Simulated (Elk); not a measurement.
**Which kernel shows the exciton? All-electron spectra of CaF2 (Fluorite)**

Aim: the absorption spectrum of CaF2 (Fluorite) from independent particles, RPA, two TDDFT kernels and the Bethe-Salpeter equation.

Main program and level: Elk 11.2.3 (patched build); PBE with a scissors shift, linear response and BSE, all-electron APW+lo.

### Step 1. Set-up

It takes space group Fm-3m (No. 225, cubic). Conventional cell: a = 5.462 Å, b = 5.462 Å, c = 5.462 Å, α = 90.00°, β = 90.00°, γ = 90.00°. Nearest to Ca lie 8 F at 2.37 Å. Nearest to F lie 4 Ca at 2.37 Å. Farther neighbours and most contacts between anions are not listed.

Structure file:

```cif
data_structure
_symmetry_space_group_name_H-M 'Fm-3m'
_symmetry_Int_Tables_number 225
_cell_length_a 5.4620
_cell_length_b 5.4620
_cell_length_c 5.4620
_cell_angle_alpha 90.000
_cell_angle_beta 90.000
_cell_angle_gamma 90.000
_cell_volume 162.95
loop_
_atom_site_label
_atom_site_type_symbol
_atom_site_symmetry_multiplicity
_atom_site_Wyckoff_symbol
_atom_site_fract_x
_atom_site_fract_y
_atom_site_fract_z
_atom_site_occupancy
Ca1 Ca 4 a 0.00000 0.00000 0.00000 1
F1 F 8 c 0.25000 0.75000 0.75000 1
```

The cell and positions come from the Crystallography Open Database and are kept as given unless a step says otherwise.

### Step 2. Ground state

Contents of elk.in:

```
tasks
  0

xctype
  20

rgkmax
  8.5

gmaxvr
  18.0

lmaxapw
  10

lmaxo
  8

nxlo
  2

lorbcnd
  .true.

autolinengy
  .true.

tshift
  .false.

ngridk
  6 6 6

swidth
  0.0005

maxscl
  80

sppath
  './'

avec
  0.0000000000 5.1608420464 5.1608420464
  5.1608420464 0.0000000000 5.1608420464
  5.1608420464 5.1608420464 -0.0000000000

atoms
  2
  'Ca.in'
  1
  0.0000000000 0.0000000000 0.0000000000
  'F.in'
  2
  0.2500000000 0.2500000000 0.2500000000
  0.7500000000 0.7500000000 0.7500000000
```

The run is started by

```bash
> OMP_NUM_THREADS=4 elk > log
```

Numbers of over 12 decimals in the logs are rounded to 6 here.

Output:

```text
┌─────────────────────────┐
│ Elk code version 11.2.3 │
└─────────────────────────┘

All units are atomic (Hartree, Bohr, etc.)

┌─────────────────────────────────────────────────┐
│ Ground-state run starting from atomic densities │
└─────────────────────────────────────────────────┘

Lattice vectors :
   0.000000000       5.160842046       5.160842046
   5.160842046       0.000000000       5.160842046
   5.160842046       5.160842046      -0.000000000

Reciprocal lattice vectors :
 -0.6087364475      0.6087364475      0.6087364475
  0.6087364475     -0.6087364475      0.6087364475
  0.6087364475      0.6087364475     -0.6087364475

Unit cell volume      :    274.9107339
Brillouin zone volume :   0.9022936643

Muffin-tin inner radius fraction :   0.1000000000E-01

Nuclei treated as point charges

Species : 1 (Ca)
 parameters loaded from : Ca.in
 name : calcium
 nuclear charge    :   -20.00000000
 electronic charge :    20.00000000
 atomic mass :    73057.72475
 muffin-tin radius :    2.400000000
 number of radial points in muffin-tin :    993
 inner part over the whole radius :   0.9970789793E-02
 number on inner part of muffin-tin    :    698
 approximate nuclear radius :   0.6614485811E-04
 number of mesh points to nuclear radius :    321
 atomic positions (lattice), magnetic fields (Cartesian) :
  1 :   0.00000000  0.00000000  0.00000000    0.00000000  0.00000000  0.00000000

Species : 2 (F)
 parameters loaded from : F.in
 name : fluorine
 nuclear charge    :   -9.000000000
 electronic charge :    9.000000000
 atomic mass :    34631.97045
 muffin-tin radius :    2.000000000
 number of radial points in muffin-tin :    593
 inner part over the whole radius :   0.9949055222E-02
 number on inner part of muffin-tin    :    410
 approximate nuclear radius :   0.5278478738E-04
 number of mesh points to nuclear radius :    175
 atomic positions (lattice), magnetic fields (Cartesian) :
  1 :   0.25000000  0.25000000  0.25000000    0.00000000  0.00000000  0.00000000
  2 :  -0.25000000 -0.25000000 -0.25000000    0.00000000  0.00000000  0.00000000

Total number of atoms per unit cell :    3
Total muffin-tin volume :    124.9264791
 ratio of muffin-tin to unit cell volume :   0.4544256141

Spin treatment :
 spin-unpolarised

Number of Bravais lattice symmetries :   48
Number of crystal symmetries         :   48
Crystal has inversion symmetry
Real symmetric eigensolver will be used

k-point grid :      6     6     6
k-point offset :    0.000000000       0.000000000       0.000000000
k-point set is reduced with full crystal symmetry group
Total number of k-points :       16

Muffin-tin radius times maximum |G+k| :    8.500000000
 using average radius
Maximum |G+k| for APW functions       :    3.984375000
Maximum (1/2)|G+k|²                   :    7.937622070
Maximum |G| for potential and density :    18.00000000
[...]
electron kinetic            :      888.48122474186
 core electron kinetic       :      790.08945167273
 Coulomb                     :     -1711.6544122172
 Coulomb potential           :     -1308.0643396617
 nuclear-nuclear             :     -161.34106999758
 electron-nuclear            :     -1797.7767035013
 Hartree                     :      247.46336128173
 Madelung                    :     -1057.6222423863
 xc potential                :     -82.306669795683
 exchange                    :     -56.073241251846
 correlation                 :     -1.442924
 electron entropic           :    -0.10437870363037E-11
 total energy                :     -880.68935270232

Difference between fixed linearisation and Fermi energies (dlefe) :  -0.4471119622E-01

Density of states at Fermi energy :   0.1999148068E-06
 (states/Hartree/unit cell)

Estimated indirect band gap :   0.3202501337
 from k-point 13 to k-point 1
Estimated direct band gap   :   0.3272589169
 at k-point 1

Charges :
 core                        :    14.00000000
 valence                     :    24.00000000
 interstitial                :    1.475784912
 muffin-tins (core leakage)
  species : 1 (Ca)
   atom 1                    :    18.06348070     ( -0.1988554690E-06)
  species : 2 (F)
   atom 1                    :    9.230367192     ( -0.2954245577E-06)
   atom 2                    :    9.230367192     ( -0.2954245577E-06)
 total in muffin-tins        :    36.52421509
 total calculated charge     :    38.00026957
 total charge                :    38.00000000
 error                       :   0.2695701460E-03

[... loops left out ...]

┌──────────────────┐
│ Loop number : 16 │
└──────────────────┘

Energies :
 Fermi                       :     0.90754505210371E-02
 sum of occupied eigenvalues :     -495.84717683680
 electron kinetic            :      885.55098605508
 core electron kinetic       :      789.87951843745
 Coulomb                     :     -1708.9001184174
 Coulomb potential           :     -1307.6281842484
 nuclear-nuclear             :     -161.34106999758
 electron-nuclear            :     -1792.5822062760
 Hartree                     :      245.02315785613
 Madelung                    :     -1055.0860262932
 xc potential                :     -73.769978643487
 exchange                    :     -55.663758337754
 correlation                 :     -1.441607
 electron entropic           :    -0.10332789961350E-11
 total energy                :     -880.45449808504

Difference between fixed linearisation and Fermi energies (dlefe) :  -0.5273687936E-01

Density of states at Fermi energy :   0.1999107607E-06
 (states/Hartree/unit cell)

Estimated indirect band gap :   0.2681290203
 from k-point 13 to k-point 1
Estimated direct band gap   :   0.2775000260
 at k-point 1

Charges :
 core                        :    14.00000000
 valence                     :    24.00000000
 interstitial                :    1.689722590
 muffin-tins (core leakage)
  species : 1 (Ca)
   atom 1                    :    18.17770803     ( -0.1987750196E-06)
  species : 2 (F)
   atom 1                    :    9.066284689     ( -0.2954227938E-06)
   atom 2                    :    9.066284689     ( -0.2954227938E-06)
 total in muffin-tins        :    36.31027741
 total calculated charge     :    38.00028427
 total charge                :    38.00000000
 error                       :   0.2842736500E-03

┌──────────────────────────────┐
│ Self-consistent loop stopped │
└──────────────────────────────┘

Wrote STATE.OUT
```

Wall time 14 s (4 threads of Arm Neoverse V1, shared host); peak memory 0.18 GiB; 43 s of CPU time.

Gap 7.30 eV, least direct gap 7.55 eV on this mesh.

### Step 3. TB09 potential

Changes to elk.in since step 2:

```diff
@@ -4,3 +4,3 @@
 xctype
-  20
+  100 208 12
 
@@ -18,9 +18,3 @@
 
-nxlo
-  2
-
 lorbcnd
-  .true.
-
-autolinengy
   .true.
@@ -37,3 +31,15 @@
 maxscl
-  80
+  200
+
+mixtype
+  1
+
+epspot
+  1.e-5
+
+epsengy
+  1.0
+
+beta0
+  0.05
```

The run is started by

```bash
> OMP_NUM_THREADS=4 elk > log
```

Output:

```text
┌─────────────────────────┐
│ Elk code version 11.2.3 │
└─────────────────────────┘

All units are atomic (Hartree, Bohr, etc.)

┌─────────────────────────────────────────────────┐
│ Ground-state run starting from atomic densities │
└─────────────────────────────────────────────────┘

Lattice vectors :
   0.000000000       5.160842046       5.160842046
   5.160842046       0.000000000       5.160842046
   5.160842046       5.160842046      -0.000000000

Reciprocal lattice vectors :
 -0.6087364475      0.6087364475      0.6087364475
[...]
muffin-tins (core leakage)
  species : 1 (Ca)
   atom 1                    :    18.15364441     ( -0.2007835587E-06)
  species : 2 (F)
   atom 1                    :    9.274659179     ( -0.2954291709E-06)
   atom 2                    :    9.274659179     ( -0.2954291709E-06)
 total in muffin-tins        :    36.70296277
 total calculated charge     :    38.00034380
 total charge                :    38.00000000
 error                       :   0.3437987528E-03

Tran-Blaha '09 constant c :    1.536822578

┌──────────────────────────────┐
│ Self-consistent loop stopped │
└──────────────────────────────┘

Wrote STATE.OUT
[key lines of the parts left out:]
total energy                :     -822.61214039691
```

Elapsed: 4.2 min, on 4 threads; peak memory 0.27 GiB.

Gap 10.92 eV, least direct gap 10.92 eV on this mesh. The potential's own target was not met, but the gap had settled. The shift taken is 3.367 eV.

### Step 4. Shifted mesh for spectra

Spectra converge faster on a mesh shifted off the symmetry points, so the states are solved again there.

Changes to elk.in since step 3:

```diff
@@ -4,3 +4,3 @@
 xctype
-  100 208 12
+  20
 
@@ -18,3 +18,9 @@
 
+nxlo
+  2
+
 lorbcnd
+  .true.
+
+autolinengy
   .true.
@@ -25,3 +31,3 @@
 ngridk
-  6 6 6
+  4 4 4
 
@@ -31,15 +37,9 @@
 maxscl
-  200
+  80
 
-mixtype
-  1
+vkloff
+  0.05 0.15 0.25
 
-epspot
-  1.e-5
-
-epsengy
-  1.0
-
-beta0
-  0.05
+nempty
+  10
```

The run is started by

```bash
> OMP_NUM_THREADS=4 elk > log
```

Output:

```text
┌─────────────────────────┐
│ Elk code version 11.2.3 │
└─────────────────────────┘

All units are atomic (Hartree, Bohr, etc.)

┌─────────────────────────────────────────────────┐
│ Ground-state run starting from atomic densities │
└─────────────────────────────────────────────────┘

Lattice vectors :
   0.000000000       5.160842046       5.160842046
   5.160842046       0.000000000       5.160842046
   5.160842046       5.160842046      -0.000000000

Reciprocal lattice vectors :
 -0.6087364475      0.6087364475      0.6087364475
[...]
interstitial                :    1.689691593
 muffin-tins (core leakage)
  species : 1 (Ca)
   atom 1                    :    18.17771421     ( -0.1987744636E-06)
  species : 2 (F)
   atom 1                    :    9.066297099     ( -0.2954228262E-06)
   atom 2                    :    9.066297099     ( -0.2954228262E-06)
 total in muffin-tins        :    36.31030841
 total calculated charge     :    38.00029083
 total charge                :    38.00000000
 error                       :   0.2908305396E-03

┌──────────────────────────────┐
│ Self-consistent loop stopped │
└──────────────────────────────┘

Wrote STATE.OUT
[key lines of the parts left out:]
total energy                :     -880.45450255777
```

The job ended after 40 s (4 threads; peak memory 0.21 GiB).

Gap 7.39 eV, least direct gap 7.63 eV on this mesh.

### Step 5. Independent particles

The simplest spectrum: a sum over transitions, no local fields.

Changes to elk.in since step 4:

```diff
@@ -1,3 +1,4 @@
 tasks
-  0
+  120
+  121
 
@@ -33,8 +34,2 @@
 
-swidth
-  0.0005
-
-maxscl
-  80
-
 vkloff
@@ -44,2 +39,20 @@
   10
+
+swidth
+  0.00551
+
+scissor
+  0.12372
+
+gmaxrf
+  2.5
+
+wplot
+  398 100 0
+  0.0 0.7320
+
+optcomp
+  1 1
+  2 2
+  3 3
```

The run is started by

```bash
> OMP_NUM_THREADS=4 elk > log
```

Output:

```text
┌─────────────────────────────────┐
│ Elk code version 11.2.3 started │
└─────────────────────────────────┘

Info(readinput): the functional depends on the density's gradient
 muffin-tin radial points multiplied by    2.00000
 (not where nrmtscf is given)

┌────────────────────┐
│ Current task : 120 │
└────────────────────┘

Info(genpmat): 1 of 64 k-points
Info(genpmat): 2 of 64 k-points
[... further progress lines ...]

Info(writepmat):
 momentum matrix elements written to file PMAT.OUT

┌────────────────────┐
│ Current task : 121 │
└────────────────────┘
Info(dielectric): 1 of 64 k-points
Info(dielectric): 2 of 64 k-points
[... further progress lines ...]

Info(dielectric):
 dielectric tensor written to EPSILON_ij.OUT
 optical conductivity written to SIGMA_ij.OUT
 for components
  i = 1, j = 1
  i = 2, j = 2
  i = 3, j = 3

┌──────────────────┐
│ Elk code stopped │
└──────────────────┘
```

Elapsed: 2 s, on 4 threads; peak memory 0.13 GiB.

ε(0) = 2.08, tallest peak 4.73 at 13.51 eV.

### Step 6. RPA with local fields

Local fields come in through the Hartree kernel.

Changes to elk.in since step 5:

```diff
@@ -1,4 +1,3 @@
 tasks
-  120
-  121
+  320
 
@@ -47,3 +46,3 @@
 gmaxrf
-  2.5
+  1.5
 
@@ -57,2 +56,5 @@
   3 3
+
+fxctype
+  1
```

The run is started by

```bash
> OMP_NUM_THREADS=4 elk > log
```

Output:

```text
┌─────────────────────────────────┐
│ Elk code version 11.2.3 started │
└─────────────────────────────────┘

Info(readinput): the functional depends on the density's gradient
 muffin-tin radial points multiplied by    2.00000
 (not where nrmtscf is given)

┌────────────────────┐
│ Current task : 320 │
└────────────────────┘
Info(tddftlr): 1 of 64 k-points
Info(tddftlr): 2 of 64 k-points
[... further progress lines ...]

Info(tddftlr):
 Dielectric tensor written to EPSILON_TDDFT_ij.OUT
 Inverse written to EPSINV_TDDFT_ij.OUT
 Macroscopic part written to EPSM_TDDFT_ij.OUT
 for components
  i = 1, j = 1
  i = 2, j = 2
  i = 3, j = 3

 Faraday angle parameters Δδ and Δβ written to FARADAY.OUT
 MOKE Kerr angle written to KERR_TDDFT.OUT
 Magnetic linear dichroism (MLD) spectrum written to MLD.OUT

 Note that the q-vector is zero and therefore the head of the
 tensor is a 3 × 3 matrix and the wings are 3 × ngrf matrices

┌──────────────────┐
│ Elk code stopped │
└──────────────────┘
```

Elapsed: 7.5 s, on 4 threads; peak memory 0.15 GiB.

ε(0) = 2.03, tallest peak 4.52 at 14.16 eV.

### Step 7. Bootstrap kernel

The bootstrap kernel is long-ranged and tied to the screening, and can bind an exciton.

Changes to elk.in since step 6:

```diff
@@ -58,3 +58,3 @@
 fxctype
-  1
+  210
```

The run is started by

```bash
> OMP_NUM_THREADS=4 elk > log
```

Output:

```text
┌─────────────────────────────────┐
│ Elk code version 11.2.3 started │
└─────────────────────────────────┘

Info(readinput): the functional depends on the density's gradient
 muffin-tin radial points multiplied by    2.00000
 (not where nrmtscf is given)

┌────────────────────┐
│ Current task : 320 │
└────────────────────┘
Info(tddftlr): 1 of 64 k-points
Info(tddftlr): 2 of 64 k-points
[... further progress lines ...]
Info(tddftlr): done 10 bootstrap iterations
 head of matrix v⁻¹⸍² f_xc v⁻¹⸍² :   0.3584204337
  multiplied by -4π gives α :   -4.504044006
Info(tddftlr): done 20 bootstrap iterations
 head of matrix v⁻¹⸍² f_xc v⁻¹⸍² :   0.3583391336
  multiplied by -4π gives α :   -4.503022359

Info(tddftlr):
 Dielectric tensor written to EPSILON_TDDFT_ij.OUT
 Inverse written to EPSINV_TDDFT_ij.OUT
 Macroscopic part written to EPSM_TDDFT_ij.OUT
 for components
  i = 1, j = 1
  i = 2, j = 2
  i = 3, j = 3

 Faraday angle parameters Δδ and Δβ written to FARADAY.OUT
 MOKE Kerr angle written to KERR_TDDFT.OUT
 Magnetic linear dichroism (MLD) spectrum written to MLD.OUT

 Note that the q-vector is zero and therefore the head of the
 tensor is a 3 × 3 matrix and the wings are 3 × ngrf matrices

┌──────────────────┐
│ Elk code stopped │
└──────────────────┘
```

Elapsed: 7.6 s, on 4 threads; peak memory 0.15 GiB.

ε(0) = 2.59, tallest peak 20.0 at 11.86 eV.

### Step 8. Adiabatic LDA kernel

A local kernel lacks the 1/q² term that binds excitons in a solid.

Changes to elk.in since step 7:

```diff
@@ -58,3 +58,3 @@
 fxctype
-  210
+  3
```

The run is started by

```bash
> OMP_NUM_THREADS=4 elk > log
```

Output:

```text
┌─────────────────────────────────┐
│ Elk code version 11.2.3 started │
└─────────────────────────────────┘

Info(readinput): the functional depends on the density's gradient
 muffin-tin radial points multiplied by    2.00000
 (not where nrmtscf is given)

┌────────────────────┐
│ Current task : 320 │
└────────────────────┘
Info(tddftlr): 1 of 64 k-points
Info(tddftlr): 2 of 64 k-points
[... further progress lines ...]

Info(tddftlr):
 Dielectric tensor written to EPSILON_TDDFT_ij.OUT
 Inverse written to EPSINV_TDDFT_ij.OUT
 Macroscopic part written to EPSM_TDDFT_ij.OUT
 for components
  i = 1, j = 1
  i = 2, j = 2
  i = 3, j = 3

 Faraday angle parameters Δδ and Δβ written to FARADAY.OUT
 MOKE Kerr angle written to KERR_TDDFT.OUT
 Magnetic linear dichroism (MLD) spectrum written to MLD.OUT

 Note that the q-vector is zero and therefore the head of the
 tensor is a 3 × 3 matrix and the wings are 3 × ngrf matrices

┌──────────────────┐
│ Elk code stopped │
└──────────────────┘
```

The job ended after 9 s (4 threads; peak memory 0.15 GiB).

ε(0) = 2.07, tallest peak 4.78 at 13.56 eV.

### Step 9. Inverse dielectric matrix

The static inverse dielectric matrix screens the electron-hole attraction in the next steps.

Changes to elk.in since step 8:

```diff
@@ -1,3 +1,3 @@
 tasks
-  320
+  180
 
@@ -46,3 +46,3 @@
 gmaxrf
-  1.5
+  2.5
 
@@ -56,5 +56,2 @@
   3 3
-
-fxctype
-  3
```

The run is started by

```bash
> OMP_NUM_THREADS=4 elk > log
```

Output:

```text
┌─────────────────────────────────┐
│ Elk code version 11.2.3 started │
└─────────────────────────────────┘

Info(readinput): the functional depends on the density's gradient
 muffin-tin radial points multiplied by    2.00000
 (not where nrmtscf is given)

┌────────────────────┐
│ Current task : 180 │
└────────────────────┘

Info(epsinv): 1 of 8 q-points
Info(epsinv): 2 of 8 q-points
[... further progress lines ...]

Info(writeepsinv):
 inverse RPA dielectric function, ϵ⁻¹(G,G',q,w), written to EPSINV.OUT

┌──────────────────┐
│ Elk code stopped │
└──────────────────┘
```

The job ended after 97 s (4 threads; peak memory 0.15 GiB).

### Step 10. BSE

Light makes an electron and a hole together. The Bethe-Salpeter equation adds their screened attraction and their exchange, in a window of bands around the gap.

Changes to elk.in since step 9:

```diff
@@ -1,3 +1,5 @@
 tasks
-  180
+  185
+  186
+  187
 
@@ -57,2 +59,8 @@
 
+nvbse
+  4
+
+ncbse
+  4
+
 sppath
```

The run is started by

```bash
> OMP_NUM_THREADS=4 elk > log
```

Output:

```text
┌─────────────────────────────────┐
│ Elk code version 11.2.3 started │
└─────────────────────────────────┘

Info(readinput): the functional depends on the density's gradient
 muffin-tin radial points multiplied by    2.00000
 (not where nrmtscf is given)

┌────────────────────┐
│ Current task : 185 │
└────────────────────┘

Info(writehmlbse): setting up BSE Hamiltonian matrix
Info(hmlxbse): 1 of 64 k-points
Info(hmlxbse): 2 of 64 k-points
[... further progress lines ...]

Info(writehmlbse): BSE Hamiltonian matrix written to HMLBSE.OUT

┌────────────────────┐
│ Current task : 186 │
└────────────────────┘
Info(writeevbse): diagonalising the BSE Hamiltonian matrix

Info(writeevbse):
 BSE eigenvectors and eigenvalues written to EVBSE.OUT
 BSE eigenvalues written to EIGVAL_BSE.OUT

┌────────────────────┐
│ Current task : 187 │
└────────────────────┘

Info(dielectric_bse):
 dielectric tensor written to EPSILON_BSE_ij.OUT
 for components
  i = 1, j = 1
  i = 2, j = 2
  i = 3, j = 3

┌──────────────────┐
│ Elk code stopped │
└──────────────────┘
```

The job ended after 69 s (4 threads; peak memory 0.2 GiB; 5 min of CPU time).

ε(0) = 1.47, tallest peak 6.97 at 10.36 eV; lowest state 9.446 eV.

The ε₂, BSE has structure finer than the step of the table below, so its rows give means over 1 eV, whole bins alone (the curve runs from 0 to 19.9 eV). Peaks (eV: height): 9.5: 3.68, 10.4: 6.97.

Broadening 0.15 eV; scissors 3.37 eV from TB09; shifted mesh; transition window only; mean of xx, yy and zz. Limits: finite bands, cutoff and mesh; coarse k mesh; exciton not shown settled in the k mesh. Table of ε₂, BSE by photon energy; means over each step:

photon energy (eV), ε₂, BSE and a bar:
```
        1       0.00 
        2       0.00 
        3       0.00 
        4       0.01 
        5       0.01 
        6       0.02 
        7       0.03 
        8       0.08 #
        9       0.99 ##########
       10       2.88 ##############################
       11       1.98 #####################
       12       1.08 ###########
       13       0.43 ####
       14       0.13 #
       15       0.04 
       16       0.02 
       17       0.01 
       18       0.01 
       19       0.01
```

[end of part 1 of 2]

[Paths, hosts, dates, memory and timing lines, banners, echoed tables and standing remarks are left out of the program output.]

[Logs are printed without paths, hosts, clocks, repeated set-up lines and the standing remarks that a program may print on its own settings, such as how far it seeks lower states.]

[Runs of the session that timed out or met a known fault of the program may be left out.]

[Hosts, paths, dates, database ids (printed as entryN), source tags and the programs' standing remarks are cut or masked in the printed files.]
